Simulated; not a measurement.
**HfS: spin Hall conductivity from Wannier functions**

How well does HfS turn a charge current into a spin current?

Calculated with an electronic-structure code; PBE, plane waves, spinors with spin–orbit coupling; Wannier interpolation.

## Step 1: The starting structure

The structure is hexagonal, space group P-6m2 (No. 187). Conventional cell: a = 3.385 Å, b = 3.385 Å, c = 3.429 Å, α = 90.00°, β = 90.00°, γ = 120.00°. Nearest to Hf lie 6 S at 2.60 Å. S has 6 Hf at 2.60 Å nearest. Farther neighbours and most contacts between anions are not listed.

The cell is taken from the Materials Project. The cell comes from a database of computed structures and need not be a phase that has been made.

## Step 2: Self-consistent run

A spin Hall current needs spin–orbit coupling here, so the states are spinors from the start. The run fixes the density and the energy scale for the windows of the Wannier step. A path through the zone is solved too, as a test for the model.

The input, input.yaml:

```yaml
crystal:
  lattice:
    - [3.3851959966, 0.0, 0.0]
    - [-1.6925979983, 2.9316657298, 0.0]
    - [0.0, 0.0, 3.42923596]
  atoms:
    - { symbol: Hf, position: [0.0, 0.0, 0.0] }
    - { symbol: S, position: [0.66666667, 0.33333333, 0.5] }
kpoints:
  mp_grid: { grid: [7, 7, 6] }
  band_path:
    path:
      - [0.0, 0.0, 0.0]
      - [0.5, 0.0, 0.0]
      - [0.3333333333, 0.3333333333, 0.0]
      - [0.0, 0.0, 0.0]
      - [0.0, 0.0, 0.5]
      - [0.5, 0.0, 0.5]
    npoints: 15
scf:
  occupations: { method: fermi_dirac, width: 0.05 }
  n_extra_bands: 12
  max_iter: 120
hamiltonian:
  xc: pbe
magnetization:
  noncollinear: true
  spin_orbit: true
output:
  write_bands: true
  eigenvalues: true
checkpoint:
  write: ck
```

The run is started by

```bash
dft run input.yaml --threads 2 --pin off --max-ram 5120MiB --backend cpu --events-out ev --progress --plain --runs-dir out
```

Numbers of over 12 decimals in the logs are rounded to 6 here.

Output:

```text
scf.n_extra_bands = 12 over 32 filled bands (N_el = 32.0): the run solves 44 bands
Engine: dft, aarch64-unknown-linux-gnu
Pseudopotentials: kind: paw_fr
Pseudopotential: Hf, paw_fr, valence charge 26, recommended cutoff 420 eV (normal), Hf.paw#standard-fr
Pseudopotential: S, paw_fr, valence charge 6, recommended cutoff 420 eV (normal), S.paw#standard-fr
Functional definition: PBE
  parameter kappa = 0.804
  parameter beta = 0.066725
  exchange = pbe_x(kappa = kappa, mu = beta*pi^2/3)
  correlation = pbe_c(beta = beta)
non-collinear run that drives no moment, with spin-orbit: no starting moment large enough to seed its density (crystal.atoms[].spin), no starting occupations that ask for one, no magnetisation constraint and no magnetic field, so the semilocal B_xc is pinned to zero
Crystal: 2 atoms, lattice volume = 34.033 Å³
Basis set: ecut = 420 eV, 671 PW (Γ)
Bands: 44, of which v1, the nominal top of the filled ones, is band 32 counted from 1 (31 counted from 0)
Symmetry: 12 space group operations + 12 with time reversal
Magnetic group: BNS 187.210 (UNI 1440), of the structure as read, at distance tolerance 3.2e-5 Å
k-points: 32 of 294 (time reversal used)
Projection manifold: j_resolved (fully-relativistic pseudo-atomic orbitals)
Non-local potential: Hf, projectors of the file, l = 0: 3, l = 1: 4, l = 2: 4, l = 3: 6
Non-local potential: S, projectors of the file, l = 0: 2, l = 1: 4, l = 2: 4
PAW form: soft (Blöchl's): semilocal exchange-correlation on the pseudo side does not see the compensation charge
PAW one-centre angular grid: Hf, 590 points (default); XC on 64 Gauss nodes
PAW one-centre angular grid: S, 110 points (default); XC on 64 Gauss nodes
Initial density: superposition of atomic densities (chi_scale 0.1, normalization cell, long waves kept (reshape's long-wave potential 0.00 eV rms))
Initial wavefunctions: pseudopotential atomic-orbital guess
Functional: x = pbe(κ = 0.804, μ = 0.219515), c = pbe(β = 0.066725)
SCF iter   1: F=—  HF=-16645.366557 eV  |F-HF|=—  |Δ(HF+E_count)|=         —  Δρ=4.88e-2  dr2=1.12e0  dr2_m=0.00e0 (ungated)  ethr=3.10e-3  |M|=0.00e0 ∫|m|=0.00e0 μB  |m|>n=0.0e0 m-floor=0.0e0 τ_xc=0.0e0  β_m=0.30  ⟨swp⟩=6.1  Hψ=6006  notcnv=0  defer=9
preconditioner: auto → none  [metal: Δε(μ)=0.111 eV  Ē_g=17.324 eV  σ=0.050 eV  W_gap=0.47  n_scr=8 (ndim 8)  ℏωp=33.7 eV  f_vac=0.000  D(μ)=0.26/eV (n_scr^D=0)  sad-step TF]
SCF iter   2: F=—  HF=-16645.208167 eV  |F-HF|=—  |Δ(HF+E_count)|=   1.58e-1  Δρ=3.49e-2  dr2=5.68e-1  dr2_m=0.00e0 (ungated)  ethr=3.10e-3  |M|=0.00e0 ∫|m|=0.00e0 μB  |m|>n=0.0e0 m-floor=0.0e0 τ_xc=0.0e0  β_m=0.62  ⟨swp⟩=1.7  Hψ=1737  notcnv=0  defer=90
SCF iter   3: F=—  HF=-16645.056878 eV  |F-HF|=—  |Δ(HF+E_count)|=   1.51e-1  Δρ=6.10e-3  dr2=1.12e-2  dr2_m=0.00e0 (ungated)  ethr=1.77e-3  |M|=0.00e0 ∫|m|=0.00e0 μB  |m|>n=0.0e0 m-floor=0.0e0 τ_xc=0.0e0  β_m=0.56  ⟨swp⟩=2.3  Hψ=2203  notcnv=0  defer=132
SCF iter   4: F=—  HF=-16645.044938 eV  |F-HF|=—  |Δ(HF+E_count)|=   1.19e-2  Δρ=2.41e-3  dr2=1.53e-3  dr2_m=0.00e0 (ungated)  ethr=3.49e-5  |M|=0.00e0 ∫|m|=0.00e0 μB  |m|>n=0.0e0 m-floor=0.0e0 τ_xc=0.0e0  β_m=0.64  ⟨swp⟩=2.0  Hψ=2950  notcnv=0  defer=128
SCF iter   5: F=—  HF=-16645.045220 eV  |F-HF|=—  |Δ(HF+E_count)|=   2.81e-4  Δρ=4.50e-4  dr2=5.41e-5  dr2_m=0.00e0 (ungated)  ethr=4.79e-6  |M|=0.00e0 ∫|m|=0.00e0 μB  |m|>n=0.0e0 m-floor=0.0e0 τ_xc=0.0e0  β_m=0.71  ⟨swp⟩=2.0  Hψ=2136  notcnv=0  defer=128
SCF iter   6: F=—  HF=-16645.045226 eV  |F-HF|=—  |Δ(HF+E_count)|=   6.26e-6  Δρ=6.93e-5  dr2=1.09e-6  dr2_m=0.00e0 (ungated)  ethr=1.69e-7  |M|=0.00e0 ∫|m|=0.00e0 μB  |m|>n=0.0e0 m-floor=0.0e0 τ_xc=0.0e0  β_m=0.73  ⟨swp⟩=2.0  Hψ=2306  notcnv=0  defer=128
SCF iter   7: F=-16645.045226 eV  HF=-16645.045226 eV  |F-HF|=3.80e-8  |Δ(HF+E_count)|=   6.44e-7  Δρ=1.20e-5  dr2=3.97e-8  dr2_m=0.00e0 (ungated)  ethr=3.13e-10  |M|=0.00e0 ∫|m|=0.00e0 μB  |m|>n=0.0e0 m-floor=0.0e0 τ_xc=0.0e0  ⟨swp⟩=8.8  Hψ=5619  notcnv=0
SCF 1 converged in 7 iterations: F = -16645.045226 eV  dr2 = 3.97e-8
  greatest PAW one-centre occupation: 0.998 electrons in one spin orbital (limit 2), on the Hf atom at site 0 (counted from 0), in its partial waves of l = 0
NSCF: frozen V_eff on 76 k-points
SCF converged after 7 iterations
Magnetization: |M| = 0.0000 μB,  M = (+0.0000, +0.0000, +0.0000) μB
Absolute magnetization: 0.0000 μB (∫|m|)
  site 0: m = (+0.0000, +0.0000, +0.0000) μB, |m| = 0.0000 μB  (R = 1.07 Å)
  site 1: m = (+0.0000, +0.0000, +0.0000) μB, |m| = 0.0000 μB  (R = 1.07 Å)
Free energy (F): -16645.045226 eV
Harris-Foulkes:  -16645.045226 eV  (|F-HF|=3.80e-8)
Internal energy: -16645.042535 eV  (E = F + TS)
E sigma→0 (E₀):  -16645.043880 eV
Entropy (-TS):   -0.002691 eV (-1.345 meV/atom)
Fermi energy:    18.763894 eV
--- Per-component energies (eV) ---
  E_band       = 40.693541
  E_kinetic    = 534.764160
  E_local      = -5665.360832  (includes V_loc(G=0)·N_el)
  E_nonlocal   = -1218.010661
  E_hartree    = 2662.618479
  E_xc         = -398.654576
  E_vxc        = -356.346104  (∫ρ·V_xc dr)
  E_paw        = -7545.651254  (= ΣΔE_a)
  E_vpaw       = 1420.419516  (= ΣTr[D̂ρ^β])
  E_aug_tail   = 0.000000  (compensation charges beyond the density's cutoff)
  E_ewald      = -5014.747851
  E_smearing   = -0.002691  (= −TS)
  E_closure    = -0.000000  (closes the sum)
  Σ components = -16645.045226   (vs F -16645.045226, Δ=0.00e0)
--- Band table (eV; the first three rows and the last of 32) ---
  k-point 0: bands = [... 28 lower, 14.8568, 14.8568, 15.5225, 15.5225, 20.2158, 20.2158, 21.1193, 21.1193, ... 8 higher]
  k-point 1: bands = [... 28 lower, 14.7221, 14.7651, 17.2711, 17.2711, 19.4622, 19.6612, 19.6612, 19.8004, ... 8 higher]
  k-point 2: bands = [... 28 lower, 14.9671, 15.0297, 18.4858, 18.7727, 18.7991, 18.7991, 19.4399, 19.4399, ... 8 higher]
  k-point 31: bands = [... 28 lower, 13.5115, 13.5203, 17.8756, 18.0420, 21.7218, 21.7617, 22.0986, 22.4417, ... 8 higher]
```

It took 9.2 s on 2 threads of Arm Neoverse V2, shared host; peak memory 0.46 GiB.

The column dr2 measures how far the density is from self-consistency, as an energy; F and HF (Harris–Foulkes) agree once it is small.

This step gave:

| Property | Result |
| --- | --- |
| Fermi energy | 18.76 eV |

Electronic bands along the path, in eV, zero at the Fermi level; # counts the bands kept:

```csv
point,#5,#6,#7,#8,#9,#10,#11,#12
Γ,-3.91,-3.91,-3.24,-3.24,1.45,1.45,2.35,2.35
0.53 of the way,-3.95,-3.95,-2.34,-2.34,1.06,1.06,1.83,1.83
M,-3.87,-3.87,-2.67,-2.67,1.41,1.41,3.14,3.14
0.47 of the way,-5.16,-5.01,-1.43,-1.35,0.45,0.58,2.12,2.14
K,-5.17,-5.14,-0.20,-0.04,0.29,0.55,1.17,1.31
0.53 of the way,-4.39,-4.23,-2.06,-2.04,0.83,0.91,1.44,1.57
Γ,-3.91,-3.91,-3.24,-3.24,1.45,1.45,2.35,2.35
0.47 of the way,-3.94,-3.89,-0.67,-0.67,0.18,0.44,0.44,0.51
A,-3.66,-3.66,-0.29,-0.29,0.04,0.04,1.76,1.76
0.47 of the way,-4.56,-4.56,-1.38,-1.38,1.12,1.12,1.89,1.89
L,-5.31,-5.31,-1.28,-1.28,2.51,2.51,3.77,3.77
```

The run, held to time reversal, converged; its Fermi energy lies at 18.76 eV on this program's zero.

## Step 3: Wannier functions

Hall sums need up to millions of k-points, far too many to solve directly. Wannier functions carry the Hamiltonian from a coarse mesh to any point. States in the frozen window are kept exactly on the mesh, and the wide outer window gives the s and p orbitals states to project on.

Trial orbitals: Hf 6s, Hf 5d and S 3p (18 spinor functions). The windows are counted from the Fermi energy of the run before: outer to 13.7 eV above it, frozen to 2.5 eV.

input.yaml, the sections that differ from step 2:

```yaml
kpoints:
  mp_grid: { grid: [7, 7, 6] }
checkpoint:
  read: ck
output:
  wannier:
    kmesh: [5, 5, 4]
    projections:
      - { species: Hf, l: s, shell: 6 }
      - { species: Hf, l: d, shell: 5 }
      - { species: S, l: p, shell: 3 }
    seedname: w
    disentanglement:
      window: [9.66, 32.47]
      frozen_window: [9.66, 21.32]
      conv_tol: 1.0e-07
      mix: 1.0
    minimise: true
    conv_tol: 1.0e-05
    max_iter: 1500
    write_tb: true
# crystal, scf, hamiltonian, magnetization: as in step 2
```

Output:

```text
[...]
Crystal: 2 atoms, lattice volume = 34.033 Å³
Basis set: ecut = 420 eV, 671 PW (Γ)
Bands: 44, of which v1, the nominal top of the filled ones, is band 32 counted from 1 (31 counted from 0)
Symmetry: 12 space group operations + 12 with time reversal
[...]
k-points: 32 of 294 (time reversal used)
Projection manifold: j_resolved (fully-relativistic pseudo-atomic orbitals)
[...]
Stability of the state it starts from, as read at its close in the noncollinear treatment: not read negative (Ritz values of 1 − χ₀K, real part plus size of imaginary part, from 0.94 to 1.7, by its mixing steps under the symmetry group of the SCF that read it)
[...]
iter 1 solved again at ethr=1.00e-7 eV; its pass at ethr=3.10e-3 eV (dr2=3.21e-5 eV) is discarded
[...]
SCF iter   2: F=-16645.045226 eV  HF=-16645.045226 eV  |F-HF|=6.18e-10  |Δ(HF+E_count)|=   2.00e-8  Δρ=7.67e-6  dr2=6.39e-9  dr2_m=0.00e0 (ungated)  ethr=1.25e-10  |M|=0.00e0 ∫|m|=0.00e0 μB  |m|>n=0.0e0 m-floor=0.0e0 τ_xc=0.0e0  ⟨swp⟩=5.1  Hψ=4329  notcnv=0
SCF 1 converged in 2 iterations: F = -16645.045226 eV  dr2 = 6.39e-9
[...]
NSCF: frozen V_eff on 19 k-points
the Wannier pass solved 19 of the 100 points of its mesh, and has the states at the others by symmetry: states obtained by the crystal's operations at points that were solved too leave a residual of 5.36e-13 eV (read by the count's bands and the next), within 8.33e-6 eV
[...]
SCF converged after 2 iterations
Magnetization: |M| = 0.0000 μB,  M = (+0.0000, +0.0000, +0.0000) μB
Absolute magnetization: 0.0000 μB (∫|m|)
  site 0: m = (+0.0000, +0.0000, +0.0000) μB, |m| = 0.0000 μB  (R = 1.07 Å)
  site 1: m = (+0.0000, +0.0000, +0.0000) μB, |m| = 0.0000 μB  (R = 1.07 Å)
Free energy (F): -16645.045226 eV
[...]
Internal energy: -16645.042535 eV  (E = F + TS)
E sigma→0 (E₀):  -16645.043880 eV
Entropy (-TS):   -0.002691 eV (-1.345 meV/atom)
Fermi energy:    18.763950 eV
[...]
--- Band table (eV; the first three rows and the last of 32) ---
  k-point 0: bands = [... 28 lower, 14.8568, 14.8568, 15.5225, 15.5225, 20.2158, 20.2158, 21.1194, 21.1194, ... 8 higher]
  k-point 1: bands = [... 28 lower, 14.7220, 14.7651, 17.2711, 17.2711, 19.4623, 19.6613, 19.6613, 19.8005, ... 8 higher]
  k-point 2: bands = [... 28 lower, 14.9670, 15.0297, 18.4859, 18.7727, 18.7991, 18.7991, 19.4400, 19.4400, ... 8 higher]
  k-point 31: bands = [... 28 lower, 13.5115, 13.5202, 17.8756, 18.0421, 21.7218, 21.7617, 22.0986, 22.4418, ... 8 higher]
Wannier search: line search 1 of at most 1500: gauge-dependent spread (as the search counts it) 24.5037971 Å², largest recent change 7.9e0 Å² and fall left 5.1e0 Å² against conv_tol 1.0e-5 Å², 0 stops escaped
WARN: <dir> 212 periodic images of 192 elements of H(R) lie 4.88e-4 to 1.95e-3 Å beyond their element's nearest image, near the 9.77e-4 Å window within which an element is shared among its images; whether they share it moves the interpolated H(k) by 3.0e-2 eV (Frobenius norm, root mean square over the Brillouin zone); at the model's own mesh points H(k) does not change
```

Wall time 13 s (2 threads); peak memory 0.52 GiB; 23 s of CPU time.

This step gave:

```yaml
gauge_invariant_spread: 31.45 Å²
total_spread: 35.96 Å²
line_searches_of_the_spread: 70
subspace_iterations: 105
mean_miss_of_frozen_states_between_mesh_points: 0.01710 eV
```

## Step 4: Outcome

| Item | Value |
| --- | --- |
| Hall conductivities | none obtained |

What this shows: No Hall value is taken from this chain: it ended before the sums over the zone.

[Logs and program files are shortened in this print: banners, set-up blocks, solver, clock and traceback lines can be left out without a mark of their own.]

[Logs are printed without paths, hosts, clocks, repeated set-up lines and the standing remarks that a program may print on its own settings, such as how far it seeks lower states.]

[Hosts, paths, dates, database ids (printed as entryN), source tags and the programs' standing remarks are cut or masked in the printed files.]

[Where a cell is said to come from a database of computed structures, the database is the Materials Project.]

[Lattice constants of own cells that a recipe calls measured were typed without a cited source.]
